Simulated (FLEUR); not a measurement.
# NaNiO2: parallel and opposed starts

Aim: find out whether NaNiO2 carries moments, and which collinear order costs least.

Main program and level: FLEUR MaX-R8.1; PBEsol with U = 6 eV on Ni d; all-electron FLAPW, Dirac cores, scalar-relativistic bands.

The experiments to compare with:

“Ordering and Spin Waves in NaNiO2 : A Stacked Quantum Ferromagnet” (2004, arxiv:cond-mat/0409727) reports for NaNiO2, monoclinic Jahn-Teller distorted layered structure, by neutron diffraction (30 g polycrystalline, solid-state synthesis in O2): moment (ordered moment per Ni, approximate) about 1 μB [only stated as consistent with modelling of very weak magnetic Bragg peaks; no refined …].

## (1) The starting structure

The structure is monoclinic, space group C2/m (No. 12). Conventional cell: a = 5.330 Å, b = 2.860 Å, c = 5.590 Å, α = 90.00°, β = 110.50°, γ = 90.00°. Nearest to Na lie 6 O at 2.29 to 2.34 Å. Nearest to Ni lie 6 O at 1.95 to 2.17 Å. Nearest to O lie 3 Ni at 1.95 to 2.17 Å and 3 Na at 2.29 to 2.34 Å. Farther neighbours and most contacts between anions are not listed.

As a file:

```
Na Ni O
1.0
     2.66500   -1.43000    0.00000
     2.66500    1.43000    0.00000
    -1.95766    0.00000    5.23600
Na Ni O
1 1 2
Direct
  0.50000 0.50000 0.50000
  0.00000 0.00000 0.00000
  0.27800 0.27800 0.79500
  0.72200 0.72200 0.20500
```

## (2) Run 1 (ferro +)

The parallel start is the test of whether parallel moments hold. A Hubbard U acts on the open shell, since semilocal functionals spread its electrons too much.

inpgen writes inp.xml from crystal.txt; cutoffs, mixing, functional, smearing and local orbitals are then set in the file. The k list default-1 (kpts.xml, not shown) is a Γ-centred 8×8×4 mesh; where the ranks do not divide the number of points, some are split in two of half the weight.

Input file inp.xml:

```
<?xml version="1.0" encoding="UTF-8" standalone="no"?>
<fleurInput fleurInputVersion="0.39">
   <comment>
      NaNiO2
   </comment>
   <calculationSetup>
      <cutoffs Kmax="4.4" Gmax="13.2" GmaxXC="13.2" numbands="0"/>
      <scfLoop itmax="130" minDistance="0.0001" maxIterBroyd="15" imix="Anderson" alpha="0.05" precondParam="0.0" spinf="2.0" sdNocoIR="T"/>
      <coreElectrons ctail="T" frcor="F" kcrel="0" coretail_lmax="0"/>
      <xcFunctional name="PBEs" relativisticCorrections="F"/>
      <magnetism jspins="2"/>
      <soc l_soc="F" theta="0.0" phi="0.0" spav="F"/>
      <expertModes spex="0" secvar="F"/>
      <geometryOptimization l_f="F" forcealpha="1.0" forcemix="BFGS" epsdisp="0.00001" epsforce="0.00001"/>
      <ldaU l_linMix="F" mixParam="0.05" spinf="1.0"/>
   </calculationSetup>
   <cell>
      <bzIntegration valenceElectrons="39.0" mode="hist" fermiSmearingEnergy="0.00183747">
         <kPointListSelection listName="default-1"/>
         <xi:include xmlns:xi="http://www.w3.org/2001/XInclude" href="kpts.xml"> </xi:include>
      </bzIntegration>
      <xi:include xmlns:xi="http://www.w3.org/2001/XInclude" href="sym.xml"> </xi:include>
      <bulkLattice scale="1.0">
         <bravaisMatrix>
            <row-1>    5.0361201220589997    -2.7023083581779996     0.0000000000000000</row-1>
            <row-2>    5.0361201220589997     2.7023083581779996     0.0000000000000000</row-2>
            <row-3>   -3.6994398489547748     0.0000000000000000     9.8946013357109095</row-3>
         </bravaisMatrix>
      </bulkLattice>
   </cell>
   <atomSpecies>
      <species name="Sodium (Na)" element="Na" atomicNumber="11">
         <mtSphere radius="2.63" gridPoints="869" logIncrement="0.013"/>
         <atomicCutoffs lmax="10" lnonsphr="8"/>
         <electronConfig flipSpins="F">
            <coreConfig>(1s1/2)</coreConfig>
            <valenceConfig>(2s1/2) (2p1/2) (2p3/2) (3s1/2)</valenceConfig>
            <stateOccupation state="(3s1/2)" spinUp="0.500000" spinDown="0.500000"/>
         </electronConfig>
         <energyParameters s="3" p="3" d="3" f="4"/>
         <lo type="SCLO" l="0" n="2" eDeriv="0"/>
         <lo type="SCLO" l="1" n="2" eDeriv="0"/>
      </species>
      <species name="Nickel (Ni2.001" element="Ni" atomicNumber="28">
         <mtSphere radius="2.3" gridPoints="761" logIncrement="0.016"/>
         <atomicCutoffs lmax="8" lnonsphr="6"/>
         <electronConfig flipSpins="F">
            <coreConfig>(1s1/2) (2s1/2) (2p1/2) (2p3/2)</coreConfig>
            <valenceConfig>(3s1/2) (3p1/2) (3p3/2) (4s1/2) (3d3/2) (3d5/2)</valenceConfig>
            <stateOccupation state="(3d3/2)" spinUp="2.0" spinDown="1.2"/>
            <stateOccupation state="(3d5/2)" spinUp="3.0" spinDown="1.8"/>
         </electronConfig>
         <energyParameters s="4" p="4" d="3" f="4"/>
         <ldaU l="2" U="6.0" J="0.0" l_amf="F"/>
         <lo type="SCLO" l="0" n="3" eDeriv="0"/>
         <lo type="SCLO" l="1" n="3" eDeriv="0"/>
      </species>
      <species name="Oxygen (O)" element="O" atomicNumber="8">
         <mtSphere radius="1.3" gridPoints="431" logIncrement="0.024"/>
         <atomicCutoffs lmax="6" lnonsphr="4"/>
         <electronConfig flipSpins="F">
            <coreConfig>(1s1/2)</coreConfig>
            <valenceConfig>(2s1/2) (2p1/2) (2p3/2)</valenceConfig>
            <stateOccupation state="(2p1/2)" spinUp="0.666667" spinDown="0.666667"/>
            <stateOccupation state="(2p3/2)" spinUp="1.333333" spinDown="1.333333"/>
         </electronConfig>
         <energyParameters s="2" p="2" d="3" f="4"/>
      </species>
   </atomSpecies>
   <atomGroups>
      <atomGroup species="Sodium (Na)">
         <relPos label="                   1">1.000/2.000 1.000/2.000 1.000/2.000</relPos>
         <force calculate="T" relaxXYZ="TTT"/>
      </atomGroup>
      <atomGroup species="Nickel (Ni2.001">
         <relPos label="                   2">.0000000000 .0000000000 .0000000000</relPos>
         <force calculate="T" relaxXYZ="TTT"/>
      </atomGroup>
      <atomGroup species="Oxygen (O)">
         <relPos label="                   3">.2780000000 .2780000000 -.2050000000</relPos>
         <relPos label="                   4">-.2780000000 -.2780000000 .2050000000</relPos>
         <force calculate="T" relaxXYZ="TTT"/>
      </atomGroup>
   </atomGroups>
   <output dos="F" band="F" slice="F">
      <bandDOS minEnergy="-.5*Htr" maxEnergy="0.5*Htr" sigma="0.015" storeEVData="T"/>
      <plotting iplot="0" polar="F">
         <plot TwoD="T" vec1="  1.0  0.0  0.0" vec2="  0.0  1.0  0.0" vec3="  0.0  0.0  1.0" zero="  0.0  0.0  0.0" file="plot"/>
      </plotting>
      <moessbauerParams electricFieldGradient="F" isomerShift="F" coreHyperfine="F" valenceHyperfine="F"/>
   </output>
</fleurInput>
```

Input file crystal.txt:

```
NaNiO2
&input film=F cartesian=F /
2.66500000000  -1.43000000000  0.00000000000
2.66500000000  1.43000000000  0.00000000000
-1.95765926120  0.00000000000  5.23599753790
1.8897261246
1.0 1.0 1.0

4
11 0.50000000000  0.50000000000  0.50000000000
28 0.00000000000  0.00000000000  0.00000000000 : 2.001
8 0.27800000000  0.27800000000  0.79500000000
8 0.72200000000  0.72200000000  0.20500000000

&kpt div1=8 div2=8 div3=4 gamma=T /
```

On the command line:

```console
$ OMP_NUM_THREADS=1 inpgen -f crystal.txt > inpgen.log  # inp.xml is then edited as shown
$ OMP_NUM_THREADS=1 mpirun -n 4 fleur_MPI > fleur.log
```

Log:

```text
Welcome to FLEUR        (www.flapw.de)
      MaX-Release 8.1          (www.max-centre.eu)

 ========== k-point set info ==========
 Selected k-point list: default-1
 k-point list type: mesh
 0 x 0 x 0
 Number of k points: 80

 ------------Calculation Setup---------------------------
 Number of MPI-tasks      :            4
 Number of PE/node        :            4
 Number of OMP-threads    :            1
 k-points in parallel     :            4
 pe's per k-point         :            1
 No of k-point loops      :           20
 Eigenvalue solver        :       lapack
 Number of basis functions:          426
 Approximate size of matrices (H+S) per k-point:         0.003 GB
 --------------------------------------------------------
 no density matrix found ... skipping LDA+U
 Reset of history
 Iteration:     1   Distance:      31.21747098 me/bohr^3
 Iteration:     2   Distance:      30.24069458 me/bohr^3
 Iteration:     3   Distance:      25.28062833 me/bohr^3
 Iteration:     4   Distance:      21.94793199 me/bohr^3
 Iteration:     5   Distance:      18.26195819 me/bohr^3
 Iteration:     6   Distance:      17.16514570 me/bohr^3
 Iteration:     7   Distance:      17.25131255 me/bohr^3
 Iteration:     8   Distance:      15.99321808 me/bohr^3
 Iteration:     9   Distance:      11.02741123 me/bohr^3
 Iteration:    10   Distance:      12.37446072 me/bohr^3
[... 24 iterations left out ...]
 Iteration:    35   Distance:       0.00200597 me/bohr^3
 Iteration:    36   Distance:       0.00175497 me/bohr^3
 Iteration:    37   Distance:       0.00115673 me/bohr^3
 Iteration:    38   Distance:       0.00080832 me/bohr^3
 Iteration:    39   Distance:       0.00116230 me/bohr^3
 Iteration:    40   Distance:       0.00082764 me/bohr^3
 Iteration:    41   Distance:       0.00032849 me/bohr^3
 Iteration:    42   Distance:       0.00031092 me/bohr^3
 Iteration:    43   Distance:       0.00013937 me/bohr^3
 Iteration:    44   Distance:       0.00009770 me/bohr^3

 ********************************************************************
 Run finished successfully
 Stop message:
   all done
 ********************************************************************

--- out.xml (last complete iteration) ---
<iteration numberForCurrentRun="   44" overallNumber="   44">
         [... left out ...]
         <bandgap value="0.0619942252" units="eV"/>
         <sumValenceSingleParticleEnergies value="-25.7470167296" units="Htr"/>
         <FermiEnergy value="0.2371438741" units="Htr"/>
         <valenceDensity>
            <mtCharges spin="1">
               <mtCharge atomType="1" total="4.3104331" s="1.0830962" p="3.1034589" d="0.0797805" f="0.0295488"/>
               <mtCharge atomType="2" total="9.0930663" s="1.1915313" p="3.2399647" d="4.5975322" f="0.0469864"/>
               <mtCharge atomType="3" total="2.0002571" s="0.6441418" p="1.3541062" d="0.0017528" f="0.0002114"/>
            </mtCharges>
            <mtCharges spin="2">
               <mtCharge atomType="1" total="4.3097917" s="1.0793281" p="3.1033820" d="0.0817779" f="0.0302116"/>
               <mtCharge atomType="2" total="7.9505414" s="1.1810378" p="3.2329698" d="3.4716310" f="0.0470850"/>
               <mtCharge atomType="3" total="2.0499453" s="0.6391756" p="1.4090874" d="0.0014686" f="0.0001747"/>
            </mtCharges>
            <spinDependentCharge spin="1" total="20.0000000" interstitial="2.5959865" mtSpheres="17.4040135"/>
            <spinDependentCharge spin="2" total="19.0000000" interstitial="2.6397764" mtSpheres="16.3602236"/>
            <totalCharge value="39.0000000000"/>
         </valenceDensity>
         [... left out ...]
         <allElectronCharges>
            <spinDependentCharge spin="1" total="28.0000000" interstitial="2.5959901" mtSpheres="25.4040099"/>
            <spinDependentCharge spin="2" total="27.0000000" interstitial="2.6397800" mtSpheres="24.3602200"/>
            <totalCharge value="54.9999999987"/>
         </allElectronCharges>
         <magneticMomentsInMTSpheres units="muBohr">
            <globalMagMoment atomType="1" vec="0.00000   0.00000   0.00064"/>
            <localMagMoment atomType="1" vec="0.00000   0.00000   0.00064"/>
            <globalMagMoment atomType="2" vec="0.00000   0.00000   1.14252"/>
            <localMagMoment atomType="2" vec="0.00000   0.00000   1.14252"/>
            <globalMagMoment atomType="3" vec="0.00000   0.00000  -0.04969"/>
            <localMagMoment atomType="3" vec="0.00000   0.00000  -0.04969"/>
         </magneticMomentsInMTSpheres>
         <moessbauerParams unitsHFF="kG" unitsIS="e/bohr^3" unitsEFG="Htr/bohr^2">
         </moessbauerParams>
         <totalEnergy value="    -1831.5131758416" units="Htr">
            <sumOfEigenvalues value="    -1029.4954220293">
               <coreElectrons value="-1003.7484052997"/>
               <valenceElectrons value="-25.7470167296"/>
            </sumOfEigenvalues>
            <densityCoulombPotentialIntegral value="-2762.4447414547"/>
            <densityEffectivePotentialIntegral value="-2883.8017439517"/>
            <chargeDenXCDenIntegral value="-92.8146418141"/>
            <FockExchangeEnergyValence value="0.0000000000"/>
            <FockExchangeEnergyCore value="0.0000000000"/>
            <atomTypeDependentContributions atomType="1">
               <electronNucleiInteractionDifferentMTs value="195.0726197463"/>
               <MadelungTerm value="-2.6870261511"/>
            </atomTypeDependentContributions>
            <atomTypeDependentContributions atomType="2">
               <electronNucleiInteractionDifferentMTs value="1823.2519125455"/>
               <MadelungTerm value="-9.6045549188"/>
            </atomTypeDependentContributions>
            <atomTypeDependentContributions atomType="3">
               <electronNucleiInteractionDifferentMTs value="169.4806262109"/>
               <MadelungTerm value="-12.4898563353"/>
            </atomTypeDependentContributions>
            <dftUCorrection value="-0.8041106852"/>
            <tkbTimesEntropy value="0.0000551011"/>
            <freeEnergy value="-1831.5132309427"/>
            <extrapolationTo0K value="-1831.5132033922"/>
         </totalEnergy>
         <ldaUDensityMatrix>
            <densityMatrixFor spin="1" atomType="2" uIndex="1" l="2" U="6.00000000" J="0.00000000">
               (+0.93749,+0.00000) (-0.07395,+0.00000) (+0.00057,+0.00000) (-0.06012,+0.00000) (+0.05082,+0.00000)
               (-0.07395,+0.00000) (+0.87483,+0.00000) (+0.00335,+0.00000) (-0.11386,+0.00000) (+0.06012,+0.00000)
               (+0.00057,+0.00000) (+0.00335,+0.00000) (+0.97289,+0.00000) (-0.00335,+0.00000) (+0.00057,+0.00000)
               (-0.06012,+0.00000) (-0.11386,+0.00000) (-0.00335,+0.00000) (+0.87483,+0.00000) (+0.07395,+0.00000)
               (+0.05082,+0.00000) (+0.06012,+0.00000) (+0.00057,+0.00000) (+0.07395,+0.00000) (+0.93749,+0.00000)
            </densityMatrixFor>
            <densityMatrixFor spin="2" atomType="2" uIndex="1" l="2" U="6.00000000" J="0.00000000">
               (+0.71842,+0.00000) (+0.04068,+0.00000) (+0.01962,+0.00000) (-0.33108,+0.00000) (-0.04052,+0.00000)
               (+0.04068,+0.00000) (+0.53391,+0.00000) (-0.02155,+0.00000) (+0.03233,+0.00000) (+0.33108,+0.00000)
               (+0.01962,+0.00000) (-0.02155,+0.00000) (+0.96696,+0.00000) (+0.02155,+0.00000) (+0.01962,+0.00000)
               (-0.33108,+0.00000) (+0.03233,+0.00000) (+0.02155,+0.00000) (+0.53391,+0.00000) (-0.04068,+0.00000)
               (-0.04052,+0.00000) (+0.33108,+0.00000) (+0.01962,+0.00000) (-0.04068,+0.00000) (+0.71842,+0.00000)
            </densityMatrixFor>
         </ldaUDensityMatrix>
         <ldaUDensityMatrixConvergence>
            <distance spin="1" distance="0.000002"/>
            <distance spin="2" distance="0.000009"/>
         </ldaUDensityMatrixConvergence>
         <densityConvergence units="me/bohr^3">
            <chargeDensity spin="1" distance="0.0000233347"/>
            <chargeDensity spin="2" distance="0.0000885534"/>
            <overallChargeDensity distance="0.0000850160"/>
            <spinDensity distance="0.0000976970"/>
         </densityConvergence>
      </iteration>
```

The job ended after 2 min (4 MPI ranks of Arm Neoverse V2, shared host; peak memory 0.37 GiB).

Spin moment in the muffin-tin sphere by atom:

```tsv
atom	spin moment in the muffin-tin sphere (μB)
Na1	0.00
Ni2	1.14
O3	-0.05
O4	-0.05
```

This step gave:

* free energy: -49838.0139 eV
* program's band gap on this mesh (in a metal only a level spacing): 0.06199 eV
* magnetization: 1 μB
* final state: ferromagnetic

After 44 cycles the largest moment stands at 1.14 μB.

(Part 1 of 2 ends here.)

[Logs and program files are shortened in this print: banners, set-up blocks, solver, clock and traceback lines can be left out without a mark of their own.]

[Logs are printed without paths, hosts, clocks, repeated set-up lines and the standing remarks that a program may print on its own settings, such as how far it seeks lower states.]

[Hosts, paths, dates, database ids (printed as entryN), source tags and the programs' standing remarks are cut or masked in the printed files.]

[Where a cell is said to come from a database of computed structures, the database is the Materials Project.]
